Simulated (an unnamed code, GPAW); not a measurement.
**Accuracy in the optics of TiO2 (model structure)**

How far do the settings move the optical read-outs of TiO2 (model structure)? The structure is a model built here, which may or may not match a known phase. The cell is first relaxed with the unnamed code.

Main program and level: GPAW 26.7.0; DFT, revPBE, plane-wave PAW (GPAW data sets), scalar-relativistic, RPA, optical limit.

**1. Set-up**

The cell holds 3 atoms: 1 Ti and 2 O. Cell: a = 2.776 Å, b = 2.776 Å, c = 28.343 Å, α = 90.0°, β = 90.0°, γ = 120.0°. All S replaced by O in a single layer of TiS2. Vacuum lies along c. The height across the vacuum is the one that the program set for its solve, not the one typed.

**2. Relaxation**

Spectra hang on bond lengths, so the cell is first brought to its minimum.

This step: DFT, revPBE, plane-wave PAW, default files, scalar-relativistic, relaxation (unnamed code).

The input, input.yaml:

```yaml
crystal:
  lattice:
    - [2.77577665, 0.0, 0.0]
    - [-1.38788833, 2.40389309, 0.0]
    - [0.0, 0.0, 18.80316428]
  atoms:
    - { symbol: Ti, position: [0.0, 0.0, 0.50007482] }
    - { symbol: O, position: [0.66666667, 0.33333333, 0.5603973] }
    - { symbol: O, position: [0.33333333, 0.66666667, 0.4396027] }
  periodic: [true, true, false]
kpoints:
  mp_grid: { grid: [9, 9, 1] }
scf:
  occupations: { method: fermi_dirac, width: 0.05 }
hamiltonian:
  xc: revpbe
output:
  forces: true
  stress: true
relax:
  f_tol: 0.02
  max_steps: 50
  cell: {}
```

Run with:

```bash
> dft run input.yaml --threads 1 --pin off --max-ram 4096MiB --backend cpu --events-out ev --progress --plain --runs-dir out
```

Numbers of over 12 decimals in the logs are rounded to 6 here.

Log:

```text
[...]
F+E_penalty+E_count = -3644.00989758 eV   max|allowed force component| = 2.194e-4 eV/Å   (the final SCF, on the basis selected at the relaxed cell)
  cell:  # Å, volume = 221.6741 Å³
    - [3.005191, 3.1253371654399058e-9, 0]
    - [-1.502595, 2.602571, 0]
    - [0, 0, 28.342641]
  atoms:
    - { symbol: Ti, position: [0, 0, 0.331728] }
    - { symbol: O, position: [0.666667, 0.333333, 0.365915] }
    - { symbol: O, position: [0.333333, 0.666667, 0.297542] }
[key lines of the parts left out:]
SCF converged after 9 iterations
Free energy (F): -3644.009898 eV
Fermi energy:    -6.785689 eV
P = ½ c Tr σ = 0.0166 N/m
```

It took 30 s on 1 thread of Arm Neoverse V2, shared host; peak memory 0.39 GiB.

With the open boundary the program solves in a cell lengthened to 28.3 Å along the normal; volumes below are of that cell.

Step by step:

| step | energy less that of the first step (eV) | largest force component (eV/Å) | volume (Å³) |
| --- | --- | --- | --- |
| 1 | 0.0000 | 1.6165 | 189.12 |
| 2 | -0.6440 | 0.2041 | 207.94 |
| 3 | -0.7104 | 0.1121 | 216.61 |
| 4 | -0.7102 | 0.2109 | 218.63 |
| 5 | -0.7124 | 0.0056 | 218.69 |
| 6* | -0.7685 | 0.0063 | 218.69 |
| 7 | -0.7711 | 0.0013 | 221.50 |
| 8 | -0.7710 | 0.0002 | 221.67 |
| 9* | -0.7731 | 0.0002 | 221.67 |

Relaxation steps marked * repeat the geometry before them on a plane-wave basis chosen anew for their cell, so energy and pressure can jump there.

The run keeps the 6 symmetry operations that it works with, so distortions that break them were not tested.

```csv
cell as run,before,after,change
a (Å),2.776,3.005,+8.3 %
b (Å),2.776,3.005,+8.3 %
```

The atoms that moved most (Å, along periodic axes as changes of fractional coordinates times the final cell, across vacuum about the mean position):

```csv
atom,dx,dy,dz,length
O3,0.000,0.000,0.167,0.167
O2,0.000,0.000,-0.166,0.166
```

The relaxed structure:

```xyz
3
Lattice="3.0052 0.0000 0.0000 -1.5026 2.6026 0.0000 0.0000 0.0000 28.3426" Properties=species:S:1:pos:R:3
Ti    0.0000    0.0000    9.4020
O     1.5026    0.8675   10.3710
O     0.0000    1.7350    8.4331
```

The relaxation ends with a largest force component of 2.2e-4 eV/Å.

**3. Ground state**

First the ground state: is it a metal or has it a gap?

This step: DFT, revPBE, plane-wave PAW (GPAW data sets), scalar-relativistic, ground state (GPAW 26.7.0).

The cell differs from the one that the last finished run ended in (c 28.343 → 18.803 Å).

The input, gs.py:

```python
from ase import Atoms
from ase.dft.bandgap import bandgap
from gpaw import GPAW, PW, FermiDirac

atoms = Atoms(['Ti', 'O', 'O'],
              cell=[[3.00519053, 0.00000000, 0.00000000],
                    [-1.50259527, 2.60257134, 0.00000000],
                    [0.00000000, 0.00000000, 18.80316428]],
              scaled_positions=[[0.00000000, 0.00000000, 0.49999956],
                                [0.66666667, 0.33333333, 0.55153015],
                                [0.33333333, 0.66666667, 0.44846985]],
              pbc=[True, True, False])
atoms.calc = GPAW(mode=PW(450), xc='revPBE', kpts={'size': (9, 9, 1), 'gamma': True},
                  occupations=FermiDirac(0.05), maxiter=150, txt='gs.txt')
print('energy (eV)', atoms.get_potential_energy())
print('Fermi level (eV)', atoms.calc.get_fermi_level())
print('valence electrons', atoms.calc.get_number_of_electrons())
print('gap (eV)', bandgap(atoms.calc, output=None)[0])
print('direct gap (eV)', bandgap(atoms.calc, direct=True, output=None)[0])
atoms.calc.write('gs.gpw')
```

Run with:

```bash
> OMP_NUM_THREADS=1 python gs.py
```

Log:

```text
__  _  _
 | _ |_)|_||  |
 |__||  | ||/\| - 26.7.0

Versions:
  Python: 3.12.14
  ASE:    3.29.0
  Numpy:  2.5.5
  Scipy:  1.18.1
  Libxc:  7.0.0

Input parameters:
  mode=PW(ecut=450.000000),
  kpts=MonkhorstPack(size=(9, 9, 1), gamma=True),
  maxiter=150,
  occupations=Occupations(name='fermi-dirac', width=0.05, fixmagmom=False),
  xc=XC(name='revPBE')

Diagonalizing LCAO Hamiltonian
Converting LCAO to pw mode

[...]
|         17 |         1.888 |     0.000 |
|         18 |         2.318 |     0.000 |

Gap: 2.745 eV
Transition (v -> c):
  (s=0, k=7, n=11, [0.22, 0.11, 0.00]) -> (s=0, k=0, n=12, [0.00, 0.00, 0.00])
Direct/indirect transitions are different
Direct gap: 2.877 eV
Transition at: (s=0, k=0, n=11, [0.00, 0.00, 0.00])
vacuum-level: 2.829  # V

--- standard output ---
energy (eV) -22.991245
Fermi level (eV) -4.297148
valence electrons 24.0
gap (eV) 2.745405
direct gap (eV) 2.876524
[key lines of the parts left out:]
Converged in 14 steps
Free energy:     -22.991245
dipole moment: (-4.838452, -8.380451, -0.000002)  # |e|*Ang
```

Read-outs, printed or worked out from the files:

| Item | Value |
| --- | --- |
| energy | -22.99 eV |
| Fermi energy | -4.297 eV |
| gap on the k-mesh | 2.745 eV |
| direct gap on the mesh | 2.877 eV |
| electrons | 24 |

There is a gap, 2.75 eV on this mesh (points off the mesh can give less), so no carriers' term is needed.

**4. Bands for the response**

At the fixed density, many empty bands are solved on the mesh of the response, since the spectrum sums over them.

This step: DFT, revPBE, plane-wave PAW (GPAW data sets), scalar-relativistic, bands at fixed density (GPAW 26.7.0).

The input, nscf.py:

```python
from ase.dft.bandgap import bandgap
from gpaw import GPAW, FermiDirac

calc = GPAW('gs.gpw').fixed_density(kpts={'size': (24, 24, 1), 'gamma': True}, nbands=48, convergence={'bands': 42},
                                    occupations=FermiDirac(0.001), txt='nscf.txt')
print('gap (eV)', bandgap(calc, output=None)[0])
print('direct gap (eV)', bandgap(calc, direct=True, output=None)[0])
print('top band over the Fermi level (eV)', min(calc.get_eigenvalues(kpt=k)[41] for k in range(len(calc.get_ibz_k_points()))) - calc.get_fermi_level())
calc.write('full.gpw', mode='all')
```

Run with:

```bash
> OMP_NUM_THREADS=1 python nscf.py
```

Log:

```text
Diagonalizing LCAO Hamiltonian
Converting LCAO to pw mode
convergence criteria:
- Maximum integral of absolute [eigenst]ate change: 4e-08 eV^2 / valence electron
maximum number of iterations: 150

SCF iterations
|iter     |      energy | eigst |  dens |
|iter:   1||             | +3.32 |       |
|iter:   2||             | +1.91 |       |
|iter:   3||             | +0.94 |       |
[...]
|iter:  13||             | -6.66 |       |
|iter:  14||             | -7.21 |       |
|iter:  15||             | -7.70c|       |
SCF steps: 15
  __  _  _
 | _ |_)|_||  |
 |__||  | ||/\| - 26.7.0

Versions:
  Python: 3.12.14
  ASE:    3.29.0
  Numpy:  2.5.5
  Scipy:  1.18.1
  Libxc:  7.0.0

Input parameters:
  mode=PW(ecut=450.000000),
  convergence={'bands': 42},
  gpts=array([15, 15, 96]),
  kpts=MonkhorstPack(size=(24, 24, 1), gamma=True),
  maxiter=150,
  nbands=48,
  occupations=Occupations(name='fermi-dirac', width=0.001, fixmagmom=False),
  parallel={},
  xc=XC(name='revPBE')

--- standard output ---
gap (eV) 2.699010
direct gap (eV) 2.876524
top band over the Fermi level (eV) 19.759573
```

Numbers from this step:

```
gap on the k-mesh : 2.699 eV
```

**5. Dielectric function, RPA**

Local fields let the induced charge screen the field inside the cell, which as a rule lowers ε, most along directions where the density is uneven.

This step: DFT, revPBE, plane-wave PAW (GPAW data sets), scalar-relativistic, RPA, optical limit (GPAW 26.7.0).

The input, df.py:

```python
from gpaw.response.df import DielectricFunction

df = DielectricFunction('full.gpw', frequencies={'type': 'nonlinear', 'domega0': 0.03, 'omega2': 8},
                        ecut=50,
                        eta=0.15,
                        nbands=42,
                        truncation='2D',
                        txt='df.txt')
for direction in ['x', 'z']:
    df.get_polarizability(xc='RPA', direction=direction, filename=f'df_{direction}.csv')
```

Run with:

```bash
> OMP_NUM_THREADS=1 python df.py
```

Log:

```text
Using integrator: PointIntegrator
NonLinearFrequencyDescriptor(from 0.000 to 85.358 eV, 526 points)
Nonperiodic BCs:  [False False  True]
Using integrator: PointIntegrator
NonLinearFrequencyDescriptor(from 0.000 to 85.358 eV, 526 points)
Nonperiodic BCs:  [False False  True]

Calculating chi0 body with:
    Ground state adapter containing:
    Number of spins: 1
    Number of kpoints: 576
    Number of irreducible kpoints: 157
    Number of completely occupied states: 12
    Number of partially occupied states: 12

    Linear response parametrization:
    q_c: [0.0, 0.0, 0.0]
[...]
Calculating chi0 optical extensions with:
    Ground state adapter containing:
    Number of spins: 1
    Number of kpoints: 576
    Number of irreducible kpoints: 157
    Number of completely occupied states: 12
    Number of partially occupied states: 12

    Linear response parametrization:
    Number of frequency points: 526
    Planewave cutoff: 50.0
    Number of bands: 42
    Number of planewaves: 123
    Broadening (eta): 0.15
Integrating chi0 head and wings.

Symmetries of q_c:
    Direct symmetries (Uq -> q): 2
    Indirect symmetries (TUq -> q): 2
In total 4 allowed symmetries.

157 groups of equivalent kpoints. 72.743056% reduction.

Integral kind: spectral function wings
```

Read-outs, printed or worked out from the files:

| Property | Result |
| --- | --- |
| static polarisability along x | 1.971 Å |
| strongest absorbance peak | 6.995 eV |
| peak absorbance | 13.72 % |

Values under the direct gap are tails of Lorentzian lines. The absorbance of the free sheet, E ∥ x by photon energy; read off at these points:

```csv
photon energy (eV),"absorbance of the free sheet, E ∥ x (%)"
0.00,0
0.50,0.00381
1.00,0.0168
1.50,0.0451
2.00,0.110
2.50,0.322
3.00,2.11
3.50,3.96
4.00,4.75
4.38,8.40
4.50,7.96
5.00,6.92
5.50,7.48
6.00,10.9
6.50,11.7
7.00,13.7
7.50,9.27
7.79,10.3
8.00,7.78
8.50,5.21
9.00,3.99
9.50,5.04
10.00,2.69
10.50,1.49
11.00,1.16
11.50,1.18
12.00,1.71
12.50,1.79
13.00,1.77
13.50,1.94
14.00,2.24
14.50,2.80
15.00,3.53
15.50,3.59
16.00,3.48
16.50,3.81
17.00,3.98
17.50,4.49
18.00,4.63
18.39,4.82
18.50,4.79
19.00,4.71
19.50,4.40
```

The most distinct maxima of the absorbance of the free sheet, E ∥ x lie at 4.38, 6.99 and 18.39 eV, the highest at 6.99 eV. 

**6. Broadening, 0.02 eV**

The broadening is typed; it stands in for lifetimes and for the finite mesh, and it sets peak heights.

The input, df.py:

```python
from gpaw.response.df import DielectricFunction

df = DielectricFunction('full.gpw', frequencies={'type': 'nonlinear', 'domega0': 0.03, 'omega2': 8},
                        ecut=50,
                        eta=0.02,
                        nbands=42,
                        truncation='2D',
                        txt='df.txt')
for direction in ['x']:
    df.get_polarizability(xc='RPA', direction=direction, filename=f'df_{direction}.csv')
```

Run with:

```bash
> OMP_NUM_THREADS=1 python df.py
```

Log:

```text
Using integrator: PointIntegrator
NonLinearFrequencyDescriptor(from 0.000 to 85.358 eV, 526 points)
Nonperiodic BCs:  [False False  True]
Using integrator: PointIntegrator
NonLinearFrequencyDescriptor(from 0.000 to 85.358 eV, 526 points)
Nonperiodic BCs:  [False False  True]

Calculating chi0 body with:
    Ground state adapter containing:
    Number of spins: 1
    Number of kpoints: 576
    Number of irreducible kpoints: 157
    Number of completely occupied states: 12
    Number of partially occupied states: 12

    Linear response parametrization:
    q_c: [0.0, 0.0, 0.0]
[...]
Calculating chi0 optical extensions with:
    Ground state adapter containing:
    Number of spins: 1
    Number of kpoints: 576
    Number of irreducible kpoints: 157
    Number of completely occupied states: 12
    Number of partially occupied states: 12

    Linear response parametrization:
    Number of frequency points: 526
    Planewave cutoff: 50.0
    Number of bands: 42
    Number of planewaves: 123
    Broadening (eta): 0.02
Integrating chi0 head and wings.

Symmetries of q_c:
    Direct symmetries (Uq -> q): 2
    Indirect symmetries (TUq -> q): 2
In total 4 allowed symmetries.

157 groups of equivalent kpoints. 72.743056% reduction.

Integral kind: spectral function wings
```

Read-outs, printed or worked out from the files:

| Quantity | Value |
| --- | --- |
| static polarisability along x | 1.973 Å |

The sum runs over mesh points 0.10 Å⁻¹ apart with no interpolation, so peaks are partly noise of the mesh and static values carry its error.

The absorbance of the free sheet has structure finer than the step of the table below, so its rows give means over 0.5 eV, whole bins alone (the curve runs from 0 to 19.7 eV). Peaks (eV: height): base run 4.38: 8.40, 6.99: 13.7, 18.39: 4.82; broadening, 0.02 eV 4.33: 12.6, 5.42: 10.0, 5.92: 14.9, 6.44: 13.6, 7.04: 17.9, 7.85: 15.0, 9.55: 9.02.

The runs together. Absorbance of the free sheet against photon energy; means over each step:

| photon energy (eV) | base run (%) | broadening, 0.02 eV (%) |
| --- | --- | --- |
| 0.5 | 0.00418 | 5.6e-4 |
| 1.0 | 0.0174 | 0.00232 |
| 1.5 | 0.0465 | 0.00623 |
| 2.0 | 0.114 | 0.0154 |
| 2.5 | 0.369 | 0.0548 |
| 3.0 | 2.07 | 2.08 |
| 3.5 | 4.09 | 4.62 |
| 4.0 | 5.23 | 4.75 |
| 4.5 | 7.65 | 8.70 |
| 5.0 | 6.74 | 6.54 |
| 5.5 | 7.21 | 6.74 |
| 6.0 | 10.2 | 10.9 |
| 6.5 | 11.8 | 12.3 |
| 7.0 | 13.1 | 14.8 |
| 7.5 | 9.81 | 9.04 |
| 8.0 | 7.90 | 8.17 |
| 8.5 | 5.13 | 4.82 |
| 9.0 | 4.07 | 3.48 |
| 9.5 | 4.53 | 4.93 |
| 10.0 | 2.77 | 2.36 |
| 10.5 | 1.55 | 1.09 |
| 11.0 | 1.20 | 0.835 |
| 11.5 | 1.22 | 0.940 |
| 12.0 | 1.62 | 1.61 |
| 12.5 | 1.74 | 1.60 |
| 13.0 | 1.87 | 1.80 |
| 13.5 | 2.09 | 1.93 |
| 14.0 | 2.40 | 2.20 |
| 14.5 | 2.91 | 2.87 |
| 15.0 | 3.48 | 3.64 |
| 15.5 | 3.54 | 3.60 |
| 16.0 | 3.46 | 3.40 |
| 16.5 | 3.79 | 3.81 |
| 17.0 | 4.04 | 4.07 |
| 17.5 | 4.41 | 4.46 |
| 18.0 | 4.63 | 4.63 |
| 18.5 | 4.72 | 4.85 |
| 19.0 | 4.65 | 4.73 |

The static polarisability stays at 1.97 Å.

**7. Tetrahedron sum**

Another way to do the sum over the zone.

df.py: that of step 6 with these lines changed.

```diff
@@ -4,5 +4,6 @@
                         ecut=50,
-                        eta=0.02,
+                        eta=0.15,
                         nbands=42,
                         truncation='2D',
+                        integrationmode='tetrahedron integration',
                         txt='df.txt')
```

Run with:

```bash
> OMP_NUM_THREADS=1 python df.py
```

Log:

```text
Using integrator: TetrahedronIntegrator
NonLinearFrequencyDescriptor(from 0.000 to 85.358 eV, 526 points)
Nonperiodic BCs:  [False False  True]
Using integrator: TetrahedronIntegrator
NonLinearFrequencyDescriptor(from 0.000 to 85.358 eV, 526 points)
Nonperiodic BCs:  [False False  True]

Calculating chi0 body with:
    Ground state adapter containing:
    Number of spins: 1
    Number of kpoints: 576
    Number of irreducible kpoints: 157
    Number of completely occupied states: 12
    Number of partially occupied states: 12

    Linear response parametrization:
[...]
157 groups of equivalent kpoints. 72.743056% reduction.

Calculating chi0 optical extensions with:
    Ground state adapter containing:
    Number of spins: 1
    Number of kpoints: 576
    Number of irreducible kpoints: 157
    Number of completely occupied states: 12
    Number of partially occupied states: 12

    Linear response parametrization:
    Number of frequency points: 526
    Planewave cutoff: 50.0
    Number of bands: 42
    Number of planewaves: 123
    Broadening (eta): 0.15
Integrating chi0 head and wings.

Symmetries of q_c:
    Direct symmetries (Uq -> q): 2
    Indirect symmetries (TUq -> q): 2
In total 4 allowed symmetries.

157 groups of equivalent kpoints. 72.743056% reduction.
```

This step gave:

- static polarisability along x: 1.943 Å
- strongest absorbance peak: 6.920 eV
- peak absorbance: 13.65 %

The tetrahedron sum gives smoother curves; where it departs from the point sum, at least one of the two isn't converged on this mesh.

The runs together. The absorbance of the free sheet by photon energy; read off at these points:

```
photon energy (eV)  base run (%)  tetrahedron sum (%)
              0.00             0                    0
              0.50       0.00381              0.00361
              1.00        0.0168               0.0158
              1.50        0.0451               0.0418
              2.00         0.110               0.0987
              2.50         0.322                0.261
              3.00          2.11                 1.52
              3.50          3.96                 4.01
              4.00          4.75                 4.77
              4.38          8.40                 8.27
              4.50          7.96                 7.81
              5.00          6.92                 6.95
              5.50          7.48                 7.75
              6.00          10.9                 11.4
              6.50          11.7                 12.1
              6.93          13.6                 13.6
              7.00          13.7                 13.4
              7.50          9.27                 9.02
              7.79          10.3                 10.3
              8.00          7.78                 7.57
              8.50          5.21                 5.14
              9.00          3.99                 4.07
              9.50          5.04                 4.91
             10.00          2.69                 2.64
             10.50          1.49                 1.56
             11.00          1.16                 1.26
             11.50          1.18                 1.22
             12.00          1.71                 1.64
             12.50          1.79                 1.81
             13.00          1.77                 1.95
             13.50          1.94                 2.20
             14.00          2.24                 2.54
             14.50          2.80                 2.83
             15.00          3.53                 3.48
             15.50          3.59                 3.52
             16.00          3.48                 3.38
             16.50          3.81                 3.68
             17.00          3.98                 3.91
             17.50          4.49                 4.54
             18.00          4.63                 4.59
             18.39          4.82                 5.05
             18.50          4.79                 5.11
             19.00          4.71                 5.00
             19.50          4.40                 4.42
```

The static polarisability goes from 1.97 to 1.94 Å and the strongest peak goes from 7.00 to 6.92 eV.

(Continued in part 2 of 2.)

[Machine, clock and banner lines and Python warnings are left out of the logs.]

[Logs are printed without paths, hosts, clocks, repeated set-up lines and the standing remarks that a program may print on its own settings, such as how far it seeks lower states.]

[Hosts, paths, dates, database ids (printed as entryN), source tags and the programs' standing remarks are cut or masked in the printed files.]
